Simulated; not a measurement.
# Li_i (void) (+1) in a 54-atom cell of CaO (Fm-3m), part 2 of 2

Wanted: the geometry of Li_i (void) at charge +1 in CaO (Fm-3m), and the states that it brings. We take a cell of 54 host atoms with 1 Li put in.

Plane-wave PAW DFT, r2SCAN; relaxation and single points of a defect supercell at fixed charge in a uniform background.

So far: The structure; Geometry, r2SCAN.

**3. Single point on the relaxed structure**

Level of this step: plane-wave PAW DFT, r2SCAN; single point of a charged defect supercell on the structure relaxed with r2SCAN; PAW set soft_1.

Defect states can disperse in a cell of this size, so the energy is taken again at a 2×2×2 shifted mesh, on the relaxed structure. This run also reports how far each state near the gap is spread.

The sampling is now a 2×2×2 shifted mesh.

File qp1.point/input.yaml:

```yaml
crystal:
  checkpoint: "../qp1.relax.run"
  host: checkpoint
total_charge: 1
basis:
  ecutwfc: 500
  xc_grid: 2
hamiltonian:
  xc: r2scan
  pseudopotentials: { kind: paw, paw: { folder: soft_1 } }
kpoints:
  mp_grid: { grid: [2, 2, 2], shift: [0.5, 0.5, 0.5] }
scf:
  occupations: { method: fermi_dirac, width: 0.01 }
  max_iter: 60
output:
  forces: true
  eigenvalues: true
  charged_corrections:
    epsilon: 3.85
    static_epsilon: 16.67
    defect_position: [0.083333, 0.75, 0.75]
  eigenstates: { localisation: true }
  populations: true
  band_densities: [{ bands: [v1, v1] }, { bands: [c1, c1] }]
  write_density: true
  write_potential: true
  volumetric_format: npy
checkpoint:
  read: "../qp1.relax.run"
  write: "../qp1.point.run"
  compress: false
  write_wavefunctions: false
  write_every: 100000
```

Run with:

```bash
$ dft run input.yaml --threads 4 --pin off --max-ram 7536MiB --backend cpu --events-out ev --progress --plain --runs-dir out
```

Numbers of over 12 decimals in the logs are rounded to 6 here.

Output:

```text
[...]
crystal.checkpoint: the structure is that of <dir>, a `relax` run, at its step 5: its result, under r2scan at a charge of 1 e; 55 atoms read, 0 with a starting moment; crystal.structure_sha256 for this input is
[...]
Crystal: 55 atoms, lattice volume = 744.345 Å³
Basis set: ecut = 500 eV, 18883 PW (Γ), exchange–correlation on 150×150×150 points (8 copies of the dense FFT grid, shifted against one another)
Bands: 272, of which v1, the nominal top of the filled ones, is band 217 counted from 1 (216 counted from 0)
Symmetry: 1 space group operations
[...]
k-points: 4 of 8 (time reversal used)
[...]
SCF iter   6: F=-64854.549914 eV  HF=-64854.549914 eV  |F-HF|=3.64e-10  |Δ(HF+E_count)|=   1.53e-7  Δρ=1.43e-6  dr2=9.67e-9  dr2_τ=2.18e-9  ethr=2.30e-11  ⟨swp⟩=14.2  Hψ=8087  notcnv=0
SCF 1 converged in 6 iterations: F = -64854.549914 eV  dr2 = 9.67e-9
[...]
SCF converged after 6 iterations
Free energy (F): -64854.549914 eV
[...]
Internal energy: -64854.549914 eV  (E = F + TS)
E sigma→0 (E₀):  -64854.549914 eV
Fermi energy:    9.678614 eV
[...]
--- Forces (eV/Å), atoms counted from 1 ---
  atom   1  Ca    -0.00304272    -0.00468498    -0.00107462
  atom   2  O     -0.00178719    -0.00091471     0.00301927
  [... 2 atoms left out ...]
  atom   5  Ca    -0.01489484     0.00957151    -0.00983396
  [... 1 atom left out ...]
  atom   7  Ca     0.00274274    -0.00201648     0.00220877
  [... 4 atoms left out ...]
  atom  12  O     -0.01507641     0.01096798    -0.01080864
  atom  13  Ca    -0.01440875    -0.01492666     0.01257826
  [... 2 atoms left out ...]
  atom  16  O     -0.01743103    -0.01349110     0.01126128
  atom  17  Ca     0.01302157     0.01697795     0.01893130
  atom  18  O      0.01101138     0.01581975     0.01590251
  [... 16 atoms left out ...]
  atom  35  Ca     0.01238918    -0.01804088    -0.01608085
  [... 18 atoms left out ...]
  atom  54  O      0.00985484    -0.01778400    -0.01546688
  atom  55  Li     0.00194345     0.00034635     0.00757999
  max |Σ_I F_I| component: 4.20e-2 eV/Å
--- Charged-cell corrections in eV (Makov–Payne, q = +1.000 e, ε = 3.850 of the electrons, 16.670 with the ions) ---
[...]
E_corr1          = +0.595995  (monopole, q²α_M/2εL)
  F Makov-Payne    = n/a  (the rows are of the electrons' constant alone; dft place-levels tells what screens the charge)
[...]
--- Band table (eV) ---
[...]
[... further k-points left out ...]
--- Löwdin populations: 55 sites ---
  site symbol       q [e]
     0     Ca      8.3346
     1      O      7.3633
  [... 2 atoms left out ...]
     4     Ca      8.3242
  [... 1 atom left out ...]
     6     Ca      8.3345
  [... 4 atoms left out ...]
    11      O      7.3599
    12     Ca      8.3241
  [... 2 atoms left out ...]
    15      O      7.3598
    16     Ca      8.3241
    17      O      7.3598
  [... 16 atoms left out ...]
    34     Ca      8.3242
  [... 18 atoms left out ...]
    53      O      7.3599
    54     Li      2.2501
  spilling = 0.018298 (of n_electrons = 434.000000)
--- Band densities, each state counted as filled ---
  window                                       electrons  max residual (eV)  cut levels
  bands: [v1, v1]                               2.000000             1.6e-9           1
  bands: [c1, c1]                               2.000000             1.6e-5           1
```

The job ended after 1.9 min (4 threads of Arm Neoverse V1, shared host; peak memory 4.7 GiB).

Under r2SCAN at a 2×2×2 shifted mesh the largest force component on this structure is 0.02 eV/Å.

States next to the filling edge at the first k-point, on the run's own zero (eigenstates.tsv). The participation number counts the atoms that a state is spread over, of 55; bands count from 0.

```tsv
spin	band	energy (eV)	occupation	participation	largest share on	share
both	211	7.112	2.00	20.9	O54	0.08
both	212	7.145	2.00	19.6	O46	0.13
both	213	7.146	2.00	19.6	O46	0.13
both	214	7.254	2.00	29.5	O20	0.05
both	215	7.399	2.00	29.4	O46	0.05
both	216	7.399	2.00	29.4	O46	0.05
both	217	12.177	0.00	45.7	Ca35	0.03
both	218	12.178	0.00	45.8	Ca9	0.03
both	219	12.243	0.00	44.7	Ca53	0.03
both	220	12.653	0.00	44.9	Ca13	0.03
both	221	12.653	0.00	44.9	Ca5	0.03
```

Under r2SCAN at the first k-point of a 2×2×2 shifted mesh, the highest filled state is spread over 29 of 55 atoms, and the lowest empty one, 4.78 eV above it, is spread over 46 of 55 atoms.

Löwdin populations of the atoms near the centre, and their excess over far atoms of the same element, which can also hold differences between inequivalent host sites (the log counts sites from 0):

```tsv
atom	distance from the centre (Å)	electrons	excess
Li55	0.00	2.250	-
O54	1.94	7.360	-0.004
O12	1.94	7.360	-0.004
O18	1.94	7.360	-0.004
O16	1.95	7.360	-0.004
Ca13	2.28	8.324	-0.010
Ca17	2.28	8.324	-0.010
Ca5	2.28	8.324	-0.010
```

Smooth density of the highest filled band in the ac plane at fractional y = 0.750, through the centre, with atoms of Li within 0.45 Å of it.

Ten steps, logarithmic in the rise over the least value, from '_' (-0.02 × 1e-2 Å⁻³) to '@' (2.12 × 1e-2 Å⁻³), each cell a mean:
```
::--==++++==--::----::--==++++==--::::--::--==++++==::::::
..--++##%%##**--::::::--++##%%##++--::::::--++##%%##++--..
..::==##@@@@%%**==::..::==**%%@@%%**--::..::==##@@@@%%**--
::..::==##@@@@%%**--::..::==##@@@@##++--....::==##@@@@##++
--..__..==##%%%%**==::......==**%%##**==::......--**%%##**
--::..__..==******==::........--++++++--::........--++++++
::......__::--====--::..........::----::............::----
..::------::::..::::::::::::::::..::::::..::::::::....::::
::::==++**++==::..::::--==++====::::::::::--======--::::::
::::==**%%%%##++::::::--==**##**++--::::::--++****++==::..
....--++%%@@@@##++::....--**##%%##++--::..::==**%%##**==::
::....::++%%@@%%**==::....--**##%%##++--....::==**%%##**==
::......::++####**==::......::++####++--::......--******==
::........::==++++--::........::==++==--::........--==++==
::............::--::............::----::............::--::
..::::--::::..::::::..::::--::::..::::::..::::::::....::::
::::==++++==--::::--::--==++++==--::::::::--==++==--::::::
::::==**####**==::::::::==**####++--::::::--++**##**==::::
....--**%%@@%%##==::....--**%%@@%%**--::..::==**%%%%**==::
::....--**%%@@%%**==::....==##@@@@##++--....::==**%%##**==
::......--++##%%**==::......--**####++--::......--**##**==
::........::==++++==::........::==++==--::........--==++==
::..........::------::..........::::--::............::----
::::::--::::..::::::..::----::::..::::::..::::--::....::::
```
Columns run along a (10.2 Å), rows up along c (10.2 Å). Atoms in or near the plane, at fractional coordinates: Li at (0.08, 0.75).

Smooth density of the lowest empty band in the ac plane at fractional y = 0.750, through the centre, with atoms of Li within 0.45 Å of it.

Values in units of 1e-3 Å⁻³, 13 rows by 16 columns, each cell a mean:
```
2.6 0.8 1.3 1.4 3.5 6.2 1.4 1.2 1.2 2.3 7.0 2.6 1.3 1.2 0.8 4.1
1.4 0.5 0.4 0.4 0.8 3.8 2.4 0.6 0.6 0.5 2.5 3.3 0.8 0.4 0.4 0.7
0.4 0.6 0.4 0.3 0.8 2.8 4.0 2.5 0.9 0.6 2.1 3.8 3.0 1.2 0.4 0.5
0.9 0.7 0.5 0.9 0.9 2.5 4.0 4.0 3.1 1.7 2.9 4.2 4.3 3.2 1.2 1.1
2.7 0.6 0.5 1.0 3.4 6.5 3.0 2.3 2.3 4.1 8.0 3.4 2.5 2.6 3.3 6.6
2.8 0.5 0.4 0.4 0.5 3.8 2.4 0.5 0.7 0.5 3.7 2.8 0.6 0.7 0.4 3.0
3.7 2.7 1.2 0.4 0.9 2.8 4.0 2.2 0.9 0.7 1.9 3.3 2.2 1.0 0.6 1.9
4.0 4.3 3.3 1.6 0.9 3.3 4.6 4.4 2.7 0.7 2.1 3.4 3.5 2.6 1.0 1.7
4.9 3.1 2.8 3.4 5.3 5.7 3.5 3.3 3.7 4.6 5.9 3.6 2.6 2.7 4.0 6.5
4.2 0.7 0.8 0.7 1.9 5.5 1.1 0.8 0.9 0.8 5.0 2.4 0.6 0.9 0.6 3.8
3.6 2.2 0.9 0.6 0.9 2.6 2.5 1.0 0.6 0.7 2.7 4.2 1.9 0.8 0.6 1.6
3.6 4.1 2.7 0.9 0.8 2.5 3.3 2.6 1.2 0.5 2.4 4.4 4.3 2.5 0.7 1.6
3.6 3.4 3.7 3.8 3.4 4.3 3.3 2.9 3.0 3.4 4.3 4.4 3.9 3.6 3.8 5.5
```
Columns run along a (10.2 Å), rows up along c (10.2 Å). Atoms in or near the plane, at fractional coordinates: Li at (0.08, 0.75).

Valence density in the ac plane at fractional y = 0.750, through the centre, with atoms of Li within 0.45 Å of it. It is the smooth field of the valence electrons, not physical close to the nuclei.

Values in e/Å³, 13 rows by 16 columns, each cell a mean:
```
0.5 0.2 0.3 0.2 0.9 1.3 0.3 0.3 0.3 0.5 1.4 0.6 0.2 0.3 0.3 0.7
0.1 0.3 0.9 0.9 0.3 0.3 0.2 0.5 1.0 0.5 0.2 0.2 0.2 0.9 0.9 0.3
0.7 2.2 0.5 0.7 0.3 0.1 0.0 0.1 0.5 0.5 0.1 0.0 0.1 0.3 0.7 0.4
0.4 3.8 0.9 0.2 0.3 0.2 0.1 0.0 0.1 0.4 0.3 0.1 0.0 0.1 0.3 0.3
0.4 0.2 0.3 0.2 0.6 1.0 0.3 0.2 0.2 0.7 1.5 0.5 0.2 0.2 0.5 1.0
0.4 0.3 0.9 0.9 0.3 0.5 0.4 0.5 0.8 0.4 0.5 0.4 0.3 0.8 0.5 0.5
0.1 0.1 0.4 0.8 0.4 0.1 0.1 0.2 0.8 0.6 0.2 0.1 0.1 0.6 0.7 0.2
0.1 0.0 0.1 0.2 0.3 0.1 0.0 0.1 0.2 0.3 0.2 0.1 0.0 0.1 0.3 0.3
0.5 0.1 0.1 0.2 1.1 0.8 0.1 0.1 0.1 0.8 1.2 0.3 0.1 0.1 0.4 1.3
0.8 0.3 0.5 0.4 0.6 1.0 0.4 0.4 0.5 0.4 1.0 0.6 0.3 0.5 0.4 0.8
0.1 0.2 0.6 1.0 0.4 0.1 0.1 0.4 1.0 0.6 0.2 0.1 0.2 0.8 0.8 0.2
0.1 0.0 0.1 0.3 0.3 0.1 0.0 0.1 0.3 0.3 0.1 0.0 0.1 0.2 0.4 0.2
0.3 0.1 0.1 0.2 0.8 0.5 0.1 0.1 0.1 0.6 0.7 0.1 0.1 0.1 0.5 0.9
```
Columns run along a (10.2 Å), rows up along c (10.2 Å). Atoms in or near the plane, at fractional coordinates: Li at (0.08, 0.75).

From the caveats of place-levels on the r2SCAN run of this state at a 2×2×2 shifted mesh, each cut to its opening words:

- charge +1: how wide its charge is, is not read beside other atoms or cores, and a band state would take no correction

**4. What came out**

```
charge                                                                 : +1
total moment                                                           : none, the run has no spin polarisation
energy gained in the first finished relaxation of this state as set up : 3.09 eV, from the start as set up
largest displacement from the places given at the start                : 0.21 Å
neighbours of Li55                                                     : O 1.94, O 1.94, O 1.94, O 1.95, Ca 2.28, Ca 2.28, Ca 2.28, Ca 2.28 Å
highest filled state at the first k-point                              : spread over 29 of 55 atoms
lowest empty state at the first k-point                                : 4.78 eV above it, spread over 46 of 55 atoms
```

In words: At charge +1 the cell relaxes by 3.09 eV from its start (a figure that depends in part on that start) in its first finished relaxation; after the last one (r2SCAN) atoms stand up to 0.21 Å from the places given at the start; at the first k-point the highest filled state is spread over 29 of 55 atoms and the lowest empty one lies 4.78 eV above it. place-levels (r2SCAN) holds charge +1 at 0 μB, and puts (+1/0) at 4.23 eV (with band filling) above the valence top, with a gap of 4.20 eV. The energy fell by 3.086 eV from the randomly displaced start; against the sites as typed, Ca17 ends farthest off, by 0.21 Å, once the mean shift is taken out. Against a neutral run at the same places, place-levels reads the difference in charge as wide (3.71 Å where it is widest against the cell, wide from 1.44 Å); the carrier so read can be that of either run. What this leaves open: r2SCAN makes the gap too small and tends to spread out bound carriers.

[Logs are printed without paths, hosts, clocks, repeated set-up lines and the standing remarks that a program may print on its own settings, such as how far it seeks lower states.]

[Hosts, paths, dates, database ids (printed as entryN), source tags and the programs' standing remarks are cut or masked in the printed files.]

[A defect's name tells the site on which it was built; relaxed atoms can leave that site.]

[For some hosts the program warned that the k-mesh of the response run may be too coarse for force constants and the static dielectric constant; such warnings are not shown here.]
